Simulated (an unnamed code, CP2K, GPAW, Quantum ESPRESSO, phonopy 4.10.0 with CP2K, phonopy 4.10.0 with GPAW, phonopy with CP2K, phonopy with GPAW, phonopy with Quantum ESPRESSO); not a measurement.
# BaH2 (P6_3/mmc): frozen phonons in the unit cell, part 2 of 2

Wanted: relaxed cell and Γ modes of BaH2 (P6_3/mmc), from more than one program.

Quantum ESPRESSO 7.5; DFT LDA, plane waves, GBRV ultrasoft pseudopotentials (first level; the others are named where they enter).

So far, highest optical zone-centre mode (no LO-TO term) (cm⁻¹): step 5 (force constants by phonopy, Quantum ESPRESSO LDA (own cell)) 976.

**7. Forces on displaced atoms, GPAW LDA (own cell)**

Level of this step: DFT LDA, scalar-relativistic, plane waves, GPAW PAW setups (GPAW).

Input file forces.py:

```python
import os
import numpy as np
from ase.io import read, write
from gpaw import GPAW, PW, FermiDirac
from glob import glob
from ase.parallel import parprint, world

def calculator(label):
    return GPAW(mode=PW(650), xc='LDA', kpts={'size': (6, 6, 4), 'gamma': True}, occupations=FermiDirac(0.01),
                convergence={'forces': 1e-4, 'density': 1e-7}, maxiter=200, txt=label + '.txt')

forces = []
for name in sorted(glob('POSCAR-*')):
    atoms = read(name, format='vasp')
    atoms.calc = calculator(name.replace('POSCAR', 'disp'))
    forces.append(atoms.get_forces())
    parprint(name, 'energy', round(atoms.get_potential_energy(), 6), 'eV  largest force', round(float(abs(forces[-1]).max()), 5), 'eV/A', flush=True)
if world.rank == 0:
    np.save('forces.npy', np.array(forces))
```

Input file POSCAR:

```
Ba H 
 1.0000000000000000
     4.3650150127593665    0.0000000000000000    0.0000000000000000
    -2.1825075063796833    3.7802138889500672    0.0000000000000000
     0.0000000000000000    0.0000000000000000    5.7342283000000007
 Ba  H  
   2   4
Direct
  0.6666666666666666  0.3333333333333333  0.7500000000000000
  0.3333333333333333  0.6666666666666666  0.2500000000000000
  0.3333333333333333  0.6666666666666666  0.7500000000000000
  0.6666666666666666  0.3333333333333333  0.2500000000000000
  0.0000000000000000  0.0000000000000000  0.5000000000000000
  0.0000000000000000  0.0000000000000000  0.0000000000000000
```

Input file displace.py:

```python
import phonopy
from phonopy.interface.calculator import read_crystal_structure, write_supercells_with_displacements

cell, info = read_crystal_structure('POSCAR', interface_mode='vasp')
ph = phonopy.Phonopy(cell, supercell_matrix=[1, 1, 1], primitive_matrix='P')
ph.generate_displacements(distance=0.03)
write_supercells_with_displacements('vasp', ph.supercell, ph.supercells_with_displacements)
ph.save('phonopy_disp.yaml')
print(len(ph.supercells_with_displacements), 'displaced supercells of', len(ph.supercell), 'atoms')
```

Command:

```console
> python displace.py
> mpirun -n 4 gpaw python forces.py
```

The log of the run:

```text
POSCAR-001 energy -21.647725 eV  largest force 0.0966 eV/A
POSCAR-002 energy -21.64883 eV  largest force 0.06309 eV/A
POSCAR-003 energy -21.648914 eV  largest force 0.04049 eV/A
```

Numbers from this step:

```
net force left over, by displaced cell : 0, 0, 0 eV/Å
```

The largest force components lie between 0.040 and 0.097 eV/Å. The forces are taken at 650 eV, well under the cutoff of the relaxation, so they carry a larger basis error.

**8. From forces to phonons, GPAW LDA (own cell)**

Input file phonons.py:

```python
import numpy as np
import phonopy

ph = phonopy.load('phonopy_disp.yaml', produce_fc=False, is_nac=False)
f = np.load('forces.npy')
ph.forces = f - f.mean(axis=1, keepdims=True)
ph.produce_force_constants()
ph.symmetrize_force_constants()
ph.run_qpoints([[0, 0, 0]])
print('THz', np.round(ph.qpoints.frequencies[0], 3))
ph.set_irreps([0, 0, 0], degeneracy_tolerance=0.05)
ph.show_irreps()
```

Command:

```console
> python phonons.py
```

The log of the run:

```text
THz [-0.    -0.     0.     2.443  2.443  3.317  9.648 13.321 14.818 14.818
 15.344 15.344 17.858 22.544 29.317 29.317 29.37  29.37 ]

-------------------------------
  Irreducible representations
-------------------------------
q-point: [0. 0. 0.]
Point group: 6/mmm
Point group at q-point: 6/mmm

Original rotation matrices:

     1         2         3         4         5         6
 --------  --------  --------  --------  --------  --------
  1  0  0  -1  0  0   1 -1  0  -1  1  0   0 -1  0   0  1  0
  0  1  0   0 -1  0   1  0  0  -1  0  0   1 -1  0  -1  1  0
  0  0  1   0  0 -1   0  0  1   0  0 -1   0  0  1   0  0 -1

     7         8         9        10        11        12
 --------  --------  --------  --------  --------  --------
 -1  0  0   1  0  0  -1  1  0   1 -1  0   0  1  0   0 -1  0
  0 -1  0   0  1  0  -1  0  0   1  0  0  -1  1  0   1 -1  0
  0  0  1   0  0 -1   0  0  1   0  0 -1   0  0  1   0  0 -1

    13        14        15        16        17        18
 --------  --------  --------  --------  --------  --------
  0 -1  0   0  1  0  -1  0  0   1  0  0  -1  1  0   1 -1  0
 -1  0  0   1  0  0  -1  1  0   1 -1  0   0  1  0   0 -1  0
  0  0 -1   0  0  1   0  0 -1   0  0  1   0  0 -1   0  0  1

    19        20        21        22        23        24
 --------  --------  --------  --------  --------  --------
  0  1  0   0 -1  0   1  0  0  -1  0  0   1 -1  0  -1  1  0
  1  0  0  -1  0  0   1 -1  0  -1  1  0   0 -1  0   0  1  0
  0  0 -1   0  0  1   0  0 -1   0  0  1   0  0 -1   0  0  1

Transformation matrix:

 1.000  0.000  0.000
 0.000  1.000  0.000
 0.000  0.000  1.000

Rotation matrices after transformation matrix:

     E         i        C6        S3        C3        S6
 --------  --------  --------  --------  --------  --------
  1  0  0  -1  0  0   1 -1  0  -1  1  0   0 -1  0   0  1  0
  0  1  0   0 -1  0   1  0  0  -1  0  0   1 -1  0  -1  1  0
  0  0  1   0  0 -1   0  0  1   0  0 -1   0  0  1   0  0 -1

    C2        sgh       C3        S6        C6        S3
 --------  --------  --------  --------  --------  --------
 -1  0  0   1  0  0  -1  1  0   1 -1  0   0  1  0   0 -1  0
  0 -1  0   0  1  0  -1  0  0   1  0  0  -1  1  0   1 -1  0
  0  0  1   0  0 -1   0  0  1   0  0 -1   0  0  1   0  0 -1

   C2''       sgv       C2'       sgd      C2''       sgv
 --------  --------  --------  --------  --------  --------
  0 -1  0   0  1  0  -1  0  0   1  0  0  -1  1  0   1 -1  0
 -1  0  0   1  0  0  -1  1  0   1 -1  0   0  1  0   0 -1  0
  0  0 -1   0  0  1   0  0 -1   0  0  1   0  0 -1   0  0  1

    C2'       sgd      C2''       sgv       C2'       sgd
 --------  --------  --------  --------  --------  --------
  0  1  0   0 -1  0   1  0  0  -1  0  0   1 -1  0  -1  1  0
  1  0  0  -1  0  0   1 -1  0  -1  1  0   0 -1  0   0  1  0
  0  0 -1   0  0  1   0  0 -1   0  0  1   0  0 -1   0  0  1

Character table:

  1 (  -0.000): Not found. Try adjusting tolerance value in IRREPS.
    ( 3,   0.0) ( 3, 180.0) ( 2,   0.0) ( 2, 180.0) ( 0,   0.0) ( 0,   0.0)
    ( 1, 180.0) ( 1,   0.0) ( 0,   0.0) ( 0,   0.0) ( 2,   0.0) ( 2, 180.0)
    ( 1, 180.0) ( 1,   0.0) ( 1, 180.0) ( 1,   0.0) ( 1, 180.0) ( 1,   0.0)
    ( 1, 180.0) ( 1,   0.0) ( 1, 180.0) ( 1,   0.0) ( 1, 180.0) ( 1,   0.0)

  4 (   2.443): E2g
    ( 2,   0.0) ( 2,   0.0) ( 1, 180.0) ( 1, 180.0) ( 1, 180.0) ( 1, 180.0)
    ( 2,   0.0) ( 2,   0.0) ( 1, 180.0) ( 1, 180.0) ( 1, 180.0) ( 1, 180.0)
    ( 0,   0.0) ( 0,   0.0) ( 0,   0.0) ( 0,   0.0) ( 0,   0.0) ( 0,   0.0)
    ( 0,   0.0) ( 0,   0.0) ( 0,   0.0) ( 0,   0.0) ( 0,   0.0) ( 0,   0.0)

  6 (   3.317): B1g
    ( 1,   0.0) ( 1,   0.0) ( 1, 180.0) ( 1, 180.0) ( 1,   0.0) ( 1,   0.0)
    ( 1, 180.0) ( 1, 180.0) ( 1,   0.0) ( 1,   0.0) ( 1, 180.0) ( 1, 180.0)
    ( 1, 180.0) ( 1, 180.0) ( 1,   0.0) ( 1,   0.0) ( 1, 180.0) ( 1, 180.0)
    ( 1,   0.0) ( 1,   0.0) ( 1, 180.0) ( 1, 180.0) ( 1,   0.0) ( 1,   0.0)

  7 (   9.648): A2u
    ( 1,   0.0) ( 1, 180.0) ( 1,   0.0) ( 1, 180.0) ( 1,   0.0) ( 1, 180.0)
    ( 1,   0.0) ( 1, 180.0) ( 1,   0.0) ( 1, 180.0) ( 1,   0.0) ( 1, 180.0)
    ( 1, 180.0) ( 1,   0.0) ( 1, 180.0) ( 1,   0.0) ( 1, 180.0) ( 1,   0.0)
    ( 1, 180.0) ( 1,   0.0) ( 1, 180.0) ( 1,   0.0) ( 1, 180.0) ( 1,   0.0)

  8 (  13.321): B1g
[...]
9 (  14.818): E1u
[...]
11 (  15.344): E2u
[...]
13 (  17.858): A2u
[...]
14 (  22.544): B2u
[...]
15 (  29.317): E2g
    ( 2,   0.0) ( 2,   0.0) ( 1, 180.0) ( 1, 180.0) ( 1, 180.0) ( 1, 180.0)
    ( 2,   0.0) ( 2,   0.0) ( 1, 180.0) ( 1, 180.0) ( 1, 180.0) ( 1, 180.0)
    ( 0,   0.0) ( 0,   0.0) ( 0,   0.0) ( 0,   0.0) ( 0,   0.0) ( 0,   0.0)
    ( 0,   0.0) ( 0,   0.0) ( 0,   0.0) ( 0,   0.0) ( 0,   0.0) ( 0,   0.0)

 17 (  29.370): E1u
    ( 2,   0.0) ( 2, 180.0) ( 1,   0.0) ( 1, 180.0) ( 1, 180.0) ( 1,   0.0)
    ( 2, 180.0) ( 2,   0.0) ( 1, 180.0) ( 1,   0.0) ( 1,   0.0) ( 1, 180.0)
    ( 0,   0.0) ( 0,   0.0) ( 0,   0.0) ( 0,   0.0) ( 0,   0.0) ( 0,   0.0)
    ( 0,   0.0) ( 0,   0.0) ( 0,   0.0) ( 0,   0.0) ( 0,   0.0) ( 0,   0.0)
```

Worked out from the results:

```
highest optical zone-centre mode (no LO-TO term) : 979.7 cm⁻¹
lowest optical zone-centre mode                  : 81.48 cm⁻¹
```

No LO-TO term; unit eigenvectors of the mass-weighted matrix. Modes at Γ, with each element's share of the kinetic energy:

```csv
mode,frequency (cm⁻¹),Ba %,H %
1,0.0,99,1
2,0.0,99,1
3,0.0,99,1
4,81.5,100,0
5,81.5,100,0
6,110.6,100,0
7,321.8,1,99
8,444.4,0,100
9,494.3,1,99
10,494.3,1,99
11,511.8,0,100
12,511.8,0,100
13,595.7,1,99
14,752.0,0,100
15,977.9,0,100
16,977.9,0,100
17,979.7,0,100
18,979.7,0,100
```

The highest optical mode goes from 976 cm⁻¹ in the first level to 980 cm⁻¹, in a cell 0.7 % larger.

**9. The two compared: Quantum ESPRESSO LDA GBRV ultrasoft 40 (own cell) and GPAW LDA 650 (own cell)**

Modes are matched by rank at each shared wavevector, so modes of unlike symmetry can be paired where their order differs.

Numbers from this step:

| Item | Value |
| --- | --- |
| root-mean-square difference | 4.83 cm⁻¹ |
| largest difference | 12.68 cm⁻¹ |

The 12 of 15 modes that differ most. Frequencies side by side:

| q (reciprocal lattice) | mode | Quantum ESPRESSO LDA GBRV ultrasoft 40 (own cell) (cm⁻¹) | GPAW LDA 650 (own cell) (cm⁻¹) |
| --- | --- | --- | --- |
| 0 0 0 | 6 | 111.7 | 110.6 |
| 0 0 0 | 7 | 334.5 | 321.8 |
| 0 0 0 | 8 | 452.2 | 444.4 |
| 0 0 0 | 9 | 500.4 | 494.3 |
| 0 0 0 | 10 | 500.4 | 494.3 |
| 0 0 0 | 11 | 514 | 511.8 |
| 0 0 0 | 12 | 514 | 511.8 |
| 0 0 0 | 13 | 593.1 | 595.7 |
| 0 0 0 | 15 | 975.6 | 977.9 |
| 0 0 0 | 16 | 975.6 | 977.9 |
| 0 0 0 | 17 | 976.2 | 979.7 |
| 0 0 0 | 18 | 976.2 | 979.7 |

The largest difference on the solved modes is 12.7 cm⁻¹, 1.3 % of the first level's highest frequency, between 334 and 322 cm⁻¹ as paired by rank.

**10. Forces on displaced atoms, GPAW LDA szp(dzp)**

Atomic orbitals (szp(dzp)) on a grid make a smaller and less complete basis than plane waves.

This step: DFT LDA, scalar-relativistic, numerical atomic orbitals (szp(dzp)), GPAW PAW setups (GPAW 26.7.0).

Changes to forces.py since step 7:

```diff
@@ -3,3 +3,3 @@
 from ase.io import read, write
-from gpaw import GPAW, PW, FermiDirac
+from gpaw import GPAW, FermiDirac
 from glob import glob
@@ -8,4 +8,4 @@
 def calculator(label):
-    return GPAW(mode=PW(650), xc='LDA', kpts={'size': (6, 6, 4), 'gamma': True}, occupations=FermiDirac(0.01),
-                convergence={'forces': 1e-4, 'density': 1e-7}, maxiter=200, txt=label + '.txt')
+    return GPAW(mode='lcao', basis='szp(dzp)', h=0.14, xc='LDA', kpts={'size': (6, 6, 4), 'gamma': True},
+                occupations=FermiDirac(0.01), convergence={'density': 1e-7}, maxiter=200, txt=label + '.txt')
```

Input file POSCAR:

```
Ba H 
 1.0000000000000000
     4.3582776971437243    0.0000000000000000    0.0000000000000000
    -2.1791388735718624    3.7743791880398510    0.0000000000000000
     0.0000000000000000    0.0000000000000000    5.7094046999999986
 Ba  H  
   2   4
Direct
  0.6666666666666667  0.3333333333333334  0.7499999999999999
  0.3333333333333334  0.6666666666666667  0.2500000000000000
  0.3333333333333334  0.6666666666666667  0.7499999999999999
  0.6666666666666667  0.3333333333333334  0.2500000000000000
  0.0000000000000000  0.0000000000000000  0.4999999999999999
  0.0000000000000000  0.0000000000000000  0.0000000000000000
```

displace.py is that of step 7.

Command:

```console
> python displace.py
> mpirun -n 4 gpaw python forces.py
```

The log of the run:

```text
POSCAR-001 energy -21.170165 eV  largest force 0.10447 eV/A
```

The run was cut off at its time limit.

The time allotted to this level ran out, so this level gives no phonons.

**11. Forces on displaced atoms, CP2K GFN1-xTB**

Extended tight binding keeps a minimal basis and fitted matrix elements, to save cost against DFT; its parameters were fitted to molecules.

This step: GFN1-xTB tight binding, periodic (CP2K 2026.2).

Input file forces.py:

```python
import os
import numpy as np
from ase.io import read, write
from ase.calculators.cp2k import CP2K
from glob import glob

INP = '''&FORCE_EVAL
 &DFT
  &QS
   METHOD xTB
   EPS_DEFAULT 1E-12
   &XTB
    GFN_TYPE 1
    DO_EWALD T
    CHECK_ATOMIC_CHARGES F
   &END
  &END
  &POISSON
   &EWALD
    EWALD_TYPE SPME
    ALPHA 1.0
    GMAX 75
   &END
  &END
  &KPOINTS
   SCHEME MONKHORST-PACK 6 6 4
   GAMMA_CENTERED T
  &END
  &SCF
   EPS_SCF 1E-6
   SCF_GUESS ATOMIC
   ADDED_MOS 12
   &DIAGONALIZATION
   &END
   &MIXING
    METHOD BROYDEN_MIXING
    ALPHA 0.2
    NBUFFER 10
   &END
   &SMEAR
    METHOD FERMI_DIRAC
    ELECTRONIC_TEMPERATURE 300
   &END
  &END
 &END
&END'''

def calculator(label):
    return CP2K(command='mpirun -n 4 cp2k.psmp -s', label=label, xc=None, basis_set=None, basis_set_file=None, potential_file=None,
                pseudo_potential=None, cutoff=None, max_scf=200, poisson_solver=None, stress_tensor=False, print_level='MEDIUM', inp=INP)

forces = []
for name in sorted(glob('POSCAR-*')):
    atoms = read(name, format='vasp')
    atoms.calc = calculator(name.replace('POSCAR', 'disp'))
    forces.append(atoms.get_forces())
    print(name, 'energy', round(atoms.get_potential_energy(), 6), 'eV  largest force', round(float(abs(forces[-1]).max()), 5), 'eV/A', flush=True)
    atoms.calc.close()
np.save('forces.npy', np.array(forces))
```

POSCAR is that of step 10.

displace.py is that of step 10.

Command:

```console
> python displace.py
> python forces.py
```

The log of the run:

```text
POSCAR-001 energy -85.916614 eV  largest force 0.10286 eV/A
POSCAR-002 energy -85.917878 eV  largest force 0.03921 eV/A
POSCAR-003 energy -85.917798 eV  largest force 0.03001 eV/A
```

The largest force components lie between 0.030 and 0.10 eV/Å.

**12. Force constants by phonopy, CP2K GFN1-xTB**

phonons.py is that of step 8.

Command:

```console
> python phonons.py
```

The log of the run:

```text
THz [-5.978 -5.278 -2.035 -2.035 -0.     0.     0.     2.772  2.772  5.718
  8.336  8.336 15.906 21.18  23.213 23.213 24.313 24.313]

-------------------------------
  Irreducible representations
-------------------------------
q-point: [0. 0. 0.]
Point group: 6/mmm
Point group at q-point: 6/mmm

Original rotation matrices:

     1         2         3         4         5         6
 --------  --------  --------  --------  --------  --------
  1  0  0  -1  0  0   1 -1  0  -1  1  0   0 -1  0   0  1  0
  0  1  0   0 -1  0   1  0  0  -1  0  0   1 -1  0  -1  1  0
  0  0  1   0  0 -1   0  0  1   0  0 -1   0  0  1   0  0 -1

     7         8         9        10        11        12
 --------  --------  --------  --------  --------  --------
[...]
13        14        15        16        17        18
 --------  --------  --------  --------  --------  --------
[...]
19        20        21        22        23        24
[...]
Transformation matrix:

 1.000  0.000  0.000
 0.000  1.000  0.000
 0.000  0.000  1.000

[...]
C2''       sgv       C2'       sgd      C2''       sgv
 --------  --------  --------  --------  --------  --------
[...]
C2'       sgd      C2''       sgv       C2'       sgd
 --------  --------  --------  --------  --------  --------
[...]
1  0  0  -1  0  0   1 -1  0  -1  1  0   0 -1  0   0  1  0
  0  0 -1   0  0  1   0  0 -1   0  0  1   0  0 -1   0  0  1

Character table:

  1 (  -5.978): B1g
    ( 1,   0.0) ( 1,   0.0) ( 1, 180.0) ( 1, 180.0) ( 1,   0.0) ( 1,   0.0)
    ( 1, 180.0) ( 1, 180.0) ( 1,   0.0) ( 1,   0.0) ( 1, 180.0) ( 1, 180.0)
    ( 1, 180.0) ( 1, 180.0) ( 1,   0.0) ( 1,   0.0) ( 1, 180.0) ( 1, 180.0)
[...]
2 (  -5.278): A2u
[...]
3 (  -2.035): E1u
[...]
5 (  -0.000): Not found. Try adjusting tolerance value in IRREPS.
[...]
8 (   2.772): E2g
[...]
10 (   5.718): B1g
[...]
11 (   8.336): E2u
[...]
13 (  15.906): A2u
[...]
14 (  21.180): B2u
[...]
15 (  23.213): E2g
[...]
17 (  24.313): E1u
[...]
( 0,   0.0) ( 0,   0.0) ( 0,   0.0) ( 0,   0.0) ( 0,   0.0) ( 0,   0.0)
    ( 0,   0.0) ( 0,   0.0) ( 0,   0.0) ( 0,   0.0) ( 0,   0.0) ( 0,   0.0)
```

Worked out from the results:

```yaml
highest_optical_zone_centre_mode_no_lo_to_term: 811 cm⁻¹
lowest_optical_zone_centre_mode: -199.4 cm⁻¹
```

No LO-TO term; unit eigenvectors of the mass-weighted matrix. Modes at Γ, with each element's share of the kinetic energy (negative means imaginary):

| mode | frequency (cm⁻¹) | Ba % | H % |
| --- | --- | --- | --- |
| 1 | -199.4 | 26 | 74 |
| 2 | -176.1 | 1 | 99 |
| 3 | -67.9 | 1 | 99 |
| 4 | -67.9 | 1 | 99 |
| 5 | 0.0 | 99 | 1 |
| 6 | 0.0 | 99 | 1 |
| 7 | 0.0 | 99 | 1 |
| 8 | 92.5 | 100 | 0 |
| 9 | 92.5 | 100 | 0 |
| 10 | 190.7 | 74 | 26 |
| 11 | 278.0 | 0 | 100 |
| 12 | 278.0 | 0 | 100 |
| 13 | 530.6 | 0 | 100 |
| 14 | 706.5 | 0 | 100 |
| 15 | 774.3 | 0 | 100 |
| 16 | 774.3 | 0 | 100 |
| 17 | 811.0 | 0 | 100 |
| 18 | 811.0 | 0 | 100 |

Displacements in mode 1 (-199.4 cm⁻¹), the largest set to 1:
```
Ba1  0.00  0.00 -0.05
Ba2  0.00  0.00  0.05
H3   0.00  0.00 -1.00
H4   0.00  0.00  1.00
H5   0.00  0.00  0.00
H6   0.00  0.00  0.00
```

Displacements in mode 11 (278.0 cm⁻¹), the largest set to 1:
```
Ba1  0.00  0.00  0.00
Ba2  0.00  0.00  0.00
H3   0.00  0.00  0.00
H4   0.00  0.00  0.00
H5   1.00 -0.27  0.00
H6  -1.00  0.27  0.00
```

The highest optical mode goes from 976 cm⁻¹ in the first level to 811 cm⁻¹ in the same cell, which was relaxed with LDA and not with GFN1-xTB. An imaginary mode of 199i cm⁻¹ appears.

**13. The two compared: Quantum ESPRESSO LDA GBRV ultrasoft 40 (own cell) and CP2K GFN1-xTB**

Modes are paired by rank here, not by symmetry.

Numbers from this step:

```yaml
root_mean_square_difference: 256.1 cm⁻¹
largest_difference: 407.9 cm⁻¹
```

The 12 of 15 modes that differ most. Frequencies side by side:

```csv
q (reciprocal lattice),mode,Quantum ESPRESSO LDA GBRV ultrasoft 40 (own cell) (cm⁻¹),CP2K GFN1-xTB (cm⁻¹)
0 0 0,4,81.41,-199.4
0 0 0,5,81.41,-176.1
0 0 0,6,111.7,-67.89
0 0 0,7,334.5,-67.89
0 0 0,8,452.2,92.47
0 0 0,9,500.4,92.47
0 0 0,10,500.4,190.7
0 0 0,11,514,278
0 0 0,12,514,278
0 0 0,15,975.6,774.3
0 0 0,16,975.6,774.3
0 0 0,17,976.2,811
```

The largest difference on the solved modes is 407.9 cm⁻¹, 42 % of the first level's highest frequency, between 500 and 92 cm⁻¹ as paired by rank.

**14. All levels side by side**

Results are set side by side.

Optical modes at the zone centre, no LO-TO term. Levels:

```csv
level,volume (Å³/atom),highest (cm⁻¹),median (cm⁻¹),lowest optical (cm⁻¹),imaginary modes
Quantum ESPRESSO LDA GBRV ultrasoft 40 (own cell),15.65,976.2,514,81.4,0
GPAW LDA 650 (own cell),15.77,979.7,511.8,81.5,0
CP2K GFN1-xTB,15.65,811,278,-199.4,4
```

The highest mode spans 811.0 to 979.7 cm⁻¹ over the rows.

**15. Summary of results**

- space group after relaxation: P6_3/mmc
- highest and lowest optical mode, Quantum ESPRESSO LDA GBRV ultrasoft 40 (own cell): 976 and 81 cm⁻¹
- highest and lowest optical mode, GPAW LDA 650 (own cell): 980 and 82 cm⁻¹
- highest and lowest optical mode, CP2K GFN1-xTB: 811 and -199 cm⁻¹
- highest optical zone-centre mode (no LO-TO term) (first level): 976.2 cm⁻¹

**Reading.** With Quantum ESPRESSO LDA the optical modes of BaH2 at the zone centre run from 81 to 976 cm⁻¹, so it is stable at Γ. Without the LO-TO term the highest polar mode is the transverse one. In the first level's cell, CP2K GFN1-xTB misses Quantum ESPRESSO LDA GBRV ultrasoft 40 by 26 % of its highest frequency (root mean square). Each in its own relaxed cell, GPAW LDA 650 misses Quantum ESPRESSO LDA GBRV ultrasoft 40 by 0.49 % of its highest frequency (root mean square). GPAW LDA 650 (own cell) and CP2K GFN1-xTB stand 26 % apart by the same measure. Imaginary modes count as negative numbers here; near zero a small change of the force constants moves a frequency far, so these shares overstate differences in soft modes and another measure could rank the levels otherwise. Where modes are paired by rank, a crossing of modes can hide larger changes than these shares show. No phonons were obtained from GPAW LDA szp(dzp). Only CP2K GFN1-xTB has imaginary modes at the zone centre. No LO-TO term was added to the displaced-cell results, so polar modes near Γ lack their splitting. Fitted and semiempirical models are trusted only near the systems that they were fitted to. These are harmonic frequencies at zero temperature: anharmonic shifts and linewidths and thermal expansion are left out. Spin-orbit coupling is left out, which can matter for the heavy elements here. The unnamed code's run uses PAW files made for PBE under another functional. The structure comes from a database and need not be the phase that is stable at ambient conditions.

[Host names and launcher messages were left out of these logs when they were recorded.]

[Logs are printed without paths, hosts, clocks, repeated set-up lines and the standing remarks that a program may print on its own settings, such as how far it seeks lower states.]

[Hosts, paths, dates, database ids (printed as entryN), source tags and the programs' standing remarks are cut or masked in the printed files.]
